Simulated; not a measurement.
# Angle-resolved view of trilayer HfSeS, part 2 of 4

Aim: the bands that angle-resolved photoemission would see on trilayer HfSeS, and the vacuum level.

DFT, PBEsol, plane-wave PAW, default files, scalar-relativistic (the session's first sound run).

So far, gap on the k-mesh (eV): step 3 (relaxation) 0.725.

### 4. Layer-resolved bands, DOS and potential

The main run: bands along the zone's path, each state's share in the top and middle regions, the DOS and the planar potential.

input.yaml

```yaml
crystal:
  lattice:
    - [3.7020407659, 0.0, 0.0]
    - [-1.8510203829, 3.2060613491, 0.0]
    - [0.0, 0.0, 30.538820906]
  atoms:
    - { symbol: Se, position: [0.3333333333, 0.6666666667, 0.7342872456] }
    - { symbol: Hf, position: [0.0, 0.0, 0.682135633] }
    - { symbol: S, position: [0.6666666667, 0.3333333333, 0.6375460022] }
    - { symbol: Se, position: [0.3333333333, 0.6666666667, 0.5482852394] }
    - { symbol: Hf, position: [0.0, 0.0, 0.4962897019] }
    - { symbol: S, position: [0.6666666667, 0.3333333333, 0.4517646985] }
    - { symbol: Se, position: [0.3333333333, 0.6666666667, 0.3625175343] }
    - { symbol: Hf, position: [0.0, 0.0, 0.3103896954] }
    - { symbol: S, position: [0.6666666667, 0.3333333333, 0.2657862158] }
kpoints:
  mp_grid: { grid: [12, 12, 1] }
scf:
  occupations: { method: fermi_dirac, width: 0.02 }
  n_extra_bands: 12
hamiltonian:
  xc: pbesol
  pseudopotentials: { kind: paw }
output:
  forces: true
  write_potential: true
  volumetric_format: []
  dos:
    projected: true
    de: 0.05
    e_range: [-30, 12]
    method: { smearing: { sigma: 0.12, scheme: gaussian } }
  eigenstates:
    kpoints:
      - [0.33333333, 0.33333333, 0.0]
      - [0.31666667, 0.31666667, 0.0]
      - [0.3, 0.3, 0.0]
      - [0.28333333, 0.28333333, 0.0]
      - [0.26666667, 0.26666667, 0.0]
      - [0.25, 0.25, 0.0]
      # [... 40 more points ...]
      - [0.36666667, 0.26666667, 0.0]
      - [0.35, 0.3, 0.0]
    e_range: [-8.0, 6.0]
    unfold:
      supercell_matrix: [[1, 0, 0], [0, 1, 0], [0, 0, 1]]
      layers:
        axis: 3
        edges: [0.134805, 0.340105, 0.42559, 0.574483, 0.659841, 0.865268]
efield:
  axis: 3
  dipole_correction: true
```

Launch:

```
$ dft run input.yaml --threads 4 --pin off --max-ram 14336MiB --backend cpu --events-out ev --progress --plain --runs-dir out
```

Numbers of over 12 decimals in the logs are rounded to 6 here.

What it wrote:

```text
[...]
Crystal: 9 atoms, lattice volume = 362.464 Å³
Basis set: ecut = 420 eV, 7099 PW (Γ), exchange–correlation on 50×50×432 points (8 copies of the dense FFT grid, shifted against one another)
Bands: 84, of which v1, the nominal top of the filled ones, is band 72 counted from 1 (71 counted from 0)
Symmetry: 6 space group operations
[...]
k-points: 19 of 144 (time reversal used)
[...]
SCF iter   1: F=—  HF=-65734.347889 eV  |F-HF|=—  |Δ(HF+E_count)|=         —  Δρ=3.54e-3  dr2=9.66e-2  ethr=1.77e-3  p=-0.009 e·Å  D=-4.36e-3 V/Å  ΔV_dip=0.13 eV  dr2_dipole=6.45e-4  V_vac-E_F(+/−)=5.51/5.38 eV  ⟨swp⟩=7.3  Hψ=5694  notcnv=0  defer=4
[...]
SCF iter   9: F=-65734.329350 eV  HF=-65734.329350 eV  |F-HF|=2.93e-8  |Δ(HF+E_count)|=   3.45e-7  Δρ=2.51e-6  dr2=5.24e-8  ethr=6.94e-11  p=-0.004 e·Å  D=-2.09e-3 V/Å  ΔV_dip=0.06 eV  dr2_dipole=2.31e-9  V_vac-E_F(+/−)=5.47/5.41 eV  ⟨swp⟩=17.6  Hψ=13466  notcnv=0
SCF 1 converged in 9 iterations: F = -65734.329350 eV  dr2 = 5.24e-8
  Residual-converged pass: ⟨swp⟩=1.0  Hψ=1672  notcnv=0  max |occ|·‖R‖ = 7.1e-9 eV (tolerance 1.0e-8 eV)  dr2=5.24e-8  dr2_onsite=4.05e-8  max |Δocc| = 7.6e-19
[...]
efield: sawtooth ramp at fractional position 0.9500 (kept from the solve that this one continues, or follows in the run), width 0.1000; the density the first Hamiltonian is built on has a dipole p = -0.004 e·Å; the dipole correction subtracts the counter field D = -2.09e-3 V/Å, which shifts the + side's vacuum level by +0.06 eV against the − side's; the planar-averaged density in the ramp window peaks in size at 1.5e-5 e/Å³
WARN: The output density's exchange-correlation potential varies sharply where the density is thin. Do not read a vacuum level from v_tot or v_xc, or from such a field of the output density. On a cell that repeats whose density bears no net charge and no dipole along the vacuum's axis use v_es (v_loc + v_h of the components); under efield.dipole_correction with no amplitude use v_es + v_field, which holds any externa [...]
SCF converged after 9 iterations
Free energy (F): -65734.329350 eV
[...]
Internal energy: -65734.329350 eV  (E = F + TS)
E sigma→0 (E₀):  -65734.329350 eV
Fermi energy:    3.797976 eV
Dipole field:    D = -0.002141 V/Å  (p = -0.004290 e·Å, saw-weighted, corrected)
Work function:   Φ+ = 5.4702 eV   Φ− = 5.4048 eV
[...]
--- Forces (eV/Å), atoms counted from 1 ---
  atom   1  Se     0.00000000    -0.00000000     0.09828759
  atom   2  Hf     0.00000000     0.00000000     0.05739847
  atom   3  S      0.00000000     0.00000000     0.03090015
  atom   4  Se     0.00000000    -0.00000000     0.01681410
  atom   5  Hf    -0.00000000     0.00000000    -0.01750329
  atom   6  S     -0.00000000     0.00000000     0.00056646
  atom   7  Se     0.00000000    -0.00000000    -0.02552165
  atom   8  Hf     0.00000000     0.00000000    -0.09399229
  atom   9  S      0.00000000     0.00000000    -0.06693890
  max |Σ_I F_I| component: 1.06e-5 eV/Å
--- Band table (eV; the first three rows and the last of 19) ---
  k-point 0: bands = [... 68 lower, 3.3517, 3.3517, 3.4353, 3.4353, 4.9198, 4.9198, 4.9557, 4.9557, ... 8 higher]
  k-point 1: bands = [... 68 lower, 2.9813, 3.1197, 3.2174, 3.3365, 4.9465, 4.9952, 5.0281, 5.1922, ... 8 higher]
  k-point 2: bands = [... 68 lower, 2.7122, 2.7811, 2.8201, 3.2096, 4.7920, 4.8433, 4.8689, 5.7299, ... 8 higher]
  k-point 18: bands = [... 68 lower, 1.3795, 1.4962, 1.5040, 1.5567, 5.5273, 5.6231, 5.6894, 6.1966, ... 8 higher]
```

The job ended after 69 s (4 threads of Arm Neoverse V2, shared host; peak memory 1.6 GiB; 4.6 min of CPU time).

Numbers from this step:

```yaml
free_energy: -65734.3293 eV
fermi_energy: 3.798 eV
gap_on_the_k_mesh: 0.7418 eV
zero_of_energy: valence-band maximum
share_of_occupied_states_in_no_projected_shell: 0.0046 of the occupied states in the window
ionisation_potential_upper_face: 5.832 eV
upper_vacuum_level_less_the_lowest_empty_level_kohn_sham_affinity: 5.091 eV
ionisation_potential_lower_face: 5.769 eV
```

A(k,E), total over k along the path and E. Zero: valence-band maximum.

Ten even steps from '0' (0.0 eV⁻¹) to '9' (10.5 eV⁻¹), each cell a mean:
```
000001001100000121000000000000
123344320000000001124677653211
653210123200000234665322245666
333343211243234354100000000013
334444567742334410000000001343
000001111258885443100000023100
000000000000000001344444420000
000000000000100000000000000000
000000001248995211000000000000
000001334562125554321100000000
000243244431112423566655521000
565323423211111230012222355555
866663331000000013222333345678
122355654446765445766677776321
234433334443234443233222222432
764445533211111223433222223468
455543332111111122332000000244
000000000111111100002432334200
000000000000000000000012100000
000000000000000000000000000000
000000000000000000000000000000
000000000000000000000000000000
```
Columns: k along the path (Å⁻¹) from 0 to 2.68; rows upwards: E (eV) from -7.34 to 4.34.

A(k,E), top over k along the path and E. Zero: valence-band maximum.

Ten even steps from '_' (0.01 eV⁻¹) to '@' (2.35 eV⁻¹), each cell a mean:
```
__________....__....__________....__________________________
..::==++++++==::____________________..::++##@@@@@@**==--::..
%%**==::..__..--==::__________..--++%%%%**==::::--++##%%%%%%
----========--....::----::--====**++::__________________::--
--====++++++**##%%%%++------++++..__________________..====--
__________......::::++@@@@@@++++==--..____________::--..____
__________________________________..--====------==..________
________________________..__________________________________
________________..::==@@@@@@++--....________________________
__________..--====####::..::****##**==::....________________
______--==--::++====--......::==::--**%%####******--..______
++++++::--++==..--::..........::--____..::::----==##**++++++
%%%%%%%%**--::==::______________::==::....::::::::==**%%%%%%
....::----==++==------++**++------==##++++++++++++====::....
======----==::::::----::..::----::::..==----------::::--====
====------======--::..........::------::::::......::::----==
::::--::::......::::::::::::::::::..::::..____________..::::
____________________..........__________..--::::::----..____
______________________________________________....__________
____________________________________________________________
____________________________________________________________
____________________________________________________________
```
Columns: k along the path (Å⁻¹) from 0 to 2.68; rows upwards: E (eV) from -7.34 to 4.34.

A(k,E), middle over k along the path and E. Zero: valence-band maximum.

Ten even steps from '0' (0.01 eV⁻¹) to '9' (3.44 eV⁻¹), each cell a mean:
```
000000001100000110000000000000
123344321000000001123577643221
543210123210000233565322246665
333333211233233354200000000013
334444567642224410000000001343
000001112258885442100000023100
000000000000000001344333420000
000000000000100000000000000000
000000001248995221000000000000
000001232452125443321100000000
000233244320002324554555422000
555313423211111230012211344555
554553232000000013222333344455
122345554445654445655667665321
124432244444334443222222222431
764334311111111112343222223457
555543332100000023332000000145
000000000111111110012322234310
000000000000000000000012210000
000000000000000000000000000000
000000000000000000000000000000
000000000000000000000000000000
```
Columns: k along the path (Å⁻¹) from 0 to 2.68; rows upwards: E (eV) from -7.34 to 4.34.

A(k,E), bottom over k along the path and E. Zero: valence-band maximum.

Ten even steps from '_' (0.01 eV⁻¹) to '@' (2.71 eV⁻¹), each cell a mean:
```
__________......::..__________::--::________________________
::::--==++====::____________________..::==**%%%%%%**==--::::
**++==::..__..::--::__________..--==**##**==--::--++######**
----========::....::----::::==--++==::__________________::--
==========++**######++------====..__________________..======
__________......::::++@@@@@@**====--..____________::--..____
__________________________________::--============::________
____________________________________________________________
________________....::++++++--....__________________________
__________..::::::====::....======--::....__________________
______..--::..::::::::........::..::--====------::....______
--====::....::..::..__......__..::______......::::----------
##**++====::::::..______________..::....::::--::::--==++**##
....::==****++==++++++##%%##++++++++******####%%%%%%##--....
..::==------====++++++--::--==++========--::::::::::::==::..
%%**==----++++==--::::......::::--====::..........::::--++%%
--========::::::::::::::::::::::::::::--::____________::----
____________________..........__________::----::------::____
______________________________________________....__________
____________________________________________________________
____________________________________________________________
____________________________________________________________
```
Columns: k along the path (Å⁻¹) from 0 to 2.68; rows upwards: E (eV) from -7.34 to 4.34.

Peaks of A(k,E) at the labelled points: for each region the eleven nearest the zero at most, each over 6 % of that point's highest, and the highest may be left out; weight and spread sum the levels within three half widths or 0.3 eV, so near peaks share levels. Peaks of the spectral function, the first 40 of 119 rows:

```csv
point,weight on,E (eV),A (1/eV),weight near the peak,rms spread of levels (eV)
K,total,-4.44,5.711,3,0.104
K,total,-4.2,11.48,7,0.157
K,total,-4.02,13.25,7,0.142
K,total,-3.54,5.029,2,0.13
K,total,-2.54,8.996,2,0.001
K,total,-2.18,13.81,7,0.13
K,total,-1.94,13.04,7,0.13
K,total,2.2,8.319,3,0.067
K,total,2.96,10.84,5,0.143
K,total,3.18,5.726,4,0.193
K,total,3.42,4.798,2,0.12
K,top,-4.1,1.506,0.875,0.165
K,top,-3.8,1.231,1.103,0.199
K,top,-3.54,2.851,0.879,0.109
K,top,-2.54,1.375,0.277,0.001
K,top,-2.18,3.763,1.774,0.117
K,top,-2.06,3.275,1.774,0.117
K,top,-1.94,2.754,1.774,0.117
K,top,2.2,2.343,0.754,0.057
K,top,2.96,3.529,1.462,0.131
K,top,3.18,2.039,1.246,0.161
K,top,3.42,0.877,0.54,0.107
K,middle,-4.44,2.662,1.119,0.116
K,middle,-4.04,4.634,2.038,0.12
K,middle,-3.54,1.198,0.41,0.129
K,middle,-2.54,3.42,0.804,0.001
K,middle,-2.18,2.515,1.8,0.124
K,middle,-1.92,4.819,1.8,0.124
K,middle,2.1,2.583,0.975,0.08
K,middle,2.24,2.253,0.975,0.08
K,middle,2.78,2.658,1.39,0.095
K,middle,2.96,3.65,1.428,0.106
K,middle,3.42,1.878,0.475,0.065
K,bottom,-4.22,2.021,1.789,0.145
K,bottom,-3.96,4.757,1.881,0.127
K,bottom,-2.54,2.244,0.505,0.001
K,bottom,-2.2,3.261,1.257,0.112
K,bottom,-1.94,2.016,1.361,0.124
K,bottom,2.2,2.772,0.891,0.056
K,bottom,2.86,2.704,0.975,0.076
```

The DOS has structure finer than the step of the table below, so its rows give means over 1 eV, whole bins alone (the curve runs from -15.3 to 4.09 eV). Peaks (eV: height): total -12.2: 141, -2.9: 17.5, 3.4: 17.4; Hf 4f -12.2: 136; S 3p -4.5: 3.14, -3.9: 3.96, -2.9: 9.09; Se 4p -3.9: 3.08, -2.4: 4.08, -1.5: 5.38, 3.4: 1.16; Hf 5d -2.9: 5.39, 1.7: 5.42, 3.4: 14.2.

* holds the states left over by the projection beside any projected weight of its own. The DOS by E, zero at the valence-band maximum; means over each step; 7 of 9 lines; values in states/eV/cell:

```csv
E (eV),total,Hf 4f,S 3p,Se 4p,Hf 5d,Se 4s,S 3s
-14,0.0550,3.0e-4,2.3e-4,2.3e-4,1.1e-4,0.0165,0.0181
-13,4.90,1.80,0.0301,0.0324,0.136,0.892,1.42
-12,49.0,40.1,0.0599,0.0700,1.05,4.01,3.30
-11,0.0834,0.0174,2.8e-4,4.0e-4,0.00275,0.0377,0.0236
-10,0,0,0,0,0,0,0
-9,0,0,0,0,0,0,0
-8,0,0,0,0,0,0,0
-7,0,0,0,0,0,0,0
-6,0.00246,0,8.9e-4,5.9e-4,5.8e-4,9.6e-6,1.3e-5
-5,3.51,0.00158,1.41,0.825,0.721,0.0496,0.0462
-4,7.13,0.00337,3.06,2.03,1.36,0.117,0.118
-3,10.3,0.00535,4.75,2.36,2.73,0.0732,0.0691
-2,7.79,0.00647,2.06,3.91,1.38,0.0929,0.116
-1,6.49,0.00881,1.91,3.59,0.748,0.0537,0.0348
0,0.819,0.00152,0.286,0.452,0.0598,0.00454,0.00152
1,2.97,4.9e-4,0.318,0.244,2.14,0.0303,0.0260
2,4.93,0.00149,0.417,0.522,3.72,0.0155,0.0134
3,8.65,0.00191,0.578,0.860,6.65,0.0191,0.0189
```

This run's widths, added to any smearing of the DOS itself: Gaussian 0.3 eV, Lorentzian 0.1 eV plus 0.05 an eV of depth. Intensity against binding energy, zero at the valence-band maximum; values in % of the maximum within 13 eV:

```csv
binding energy (eV),21.2 eV,40.8 eV,100 eV,1486.7 eV,5414.7 eV
-1,1.17,1.14,0.151,0.124,0.214
0,9.71,8.20,0.610,0.399,1.04
1,68.9,58.8,3.76,2.18,6.71
2,73.4,66.8,3.81,2.41,7.88
3,97.7,97.6,5.22,3.06,10.0
4,55.0,51.4,3.49,2.03,6.74
5,22.8,21.8,1.62,1.08,3.38
6,2.37,2.60,0.535,0.474,0.722
7,0.946,1.42,0.623,0.591,0.718
8,0.542,1.33,0.903,0.874,0.990
9,0.357,1.76,1.52,1.48,1.64
10,0.255,3.33,3.17,3.08,3.41
11,-,11.7,10.6,10.1,11.7
12,-,71.9,80.7,79.3,83.0
13,-,23.0,25.5,25.4,28.2
14,-,4.72,5.09,5.04,5.62
15,-,1.91,2.06,2.04,2.21
```

Maxima picked by a test of local sharpness, so broad peaks and shoulders can be missing; peaks within 0.45 eV of a curve's cut are left out. Valence peaks, by row:

| photon energy (eV) | binding energy (eV) | height (% of the maximum within 13 eV) | main shell | its share (%) |
| --- | --- | --- | --- | --- |
| 21.2 | 3.837 | 59.42 | Se 4p | 48.97 |
| 21.2 | 2.937 | 100 | Hf 5d | 48.93 |
| 21.2 | 1.487 | 89.71 | Se 4p | 74.22 |
| 40.8 | 12.19 | 79.06 | Hf 4f | 59.54 |
| 40.8 | 3.837 | 56.05 | Hf 5d | 52.59 |
| 40.8 | 2.937 | 100 | Hf 5d | 64.39 |
| 40.8 | 1.487 | 78.82 | Se 4p | 67.62 |
| 100 | 12.24 | 100 | Hf 4f | 94.8 |
| 100 | 2.937 | 5.349 | S 3p | 37.33 |
| 100 | 1.437 | 4.728 | Se 4p | 65.23 |
| 1487 | 12.24 | 100 | Hf 4f | 97.33 |
| 5415 | 12.24 | 100 | Hf 4f | 84.01 |
| 5415 | 3.887 | 7.009 | Se 4p | 38.17 |
| 5415 | 2.887 | 10.43 | Hf 5d | 54.85 |
| 5415 | 1.487 | 8.937 | Se 4p | 64.72 |

From the valence-band maximum. Planar mean, electrostatic potential against z:

z (Å), planar mean, electrostatic potential (eV) and a bar from the least value:
```
        0       5.80 ##############################
        1       5.78 ##############################
        2       5.77 ##############################
        3       5.77 ##############################
        4       5.77 ##############################
        5       5.77 ##############################
        6       5.72 ##############################
        7       4.59 ############################
        8      -4.85 #########
        9      -8.31 ###
       10      -7.25 #####
       11      -2.82 #############
       12       2.87 ########################
       13       2.38 #######################
       14      -6.33 ######
       15      -9.63 
       16      -5.23 #########
       17      -1.95 ###############
       18       4.45 ###########################
       19      -1.88 ###############
       20      -7.10 #####
       21      -9.40 
       22      -3.92 ###########
       23      -0.39 ##################
       24       5.47 #############################
       25       5.81 ##############################
       26       5.83 ##############################
       27       5.83 ##############################
       28       5.83 ##############################
       29       5.83 ##############################
       30       5.81 ##############################
```

(Continued in part 3 of 4.)

[Logs are printed without paths, hosts, clocks, repeated set-up lines and the standing remarks that a program may print on its own settings, such as how far it seeks lower states.]

[Hosts, paths, dates, database ids (printed as entryN), source tags and the programs' standing remarks are cut or masked in the printed files.]

[Maps of the electrostatic potential energy from the program leave out the sawtooth potential of an applied field or a dipole correction, so their vacuum need not be flat; work functions include it.]
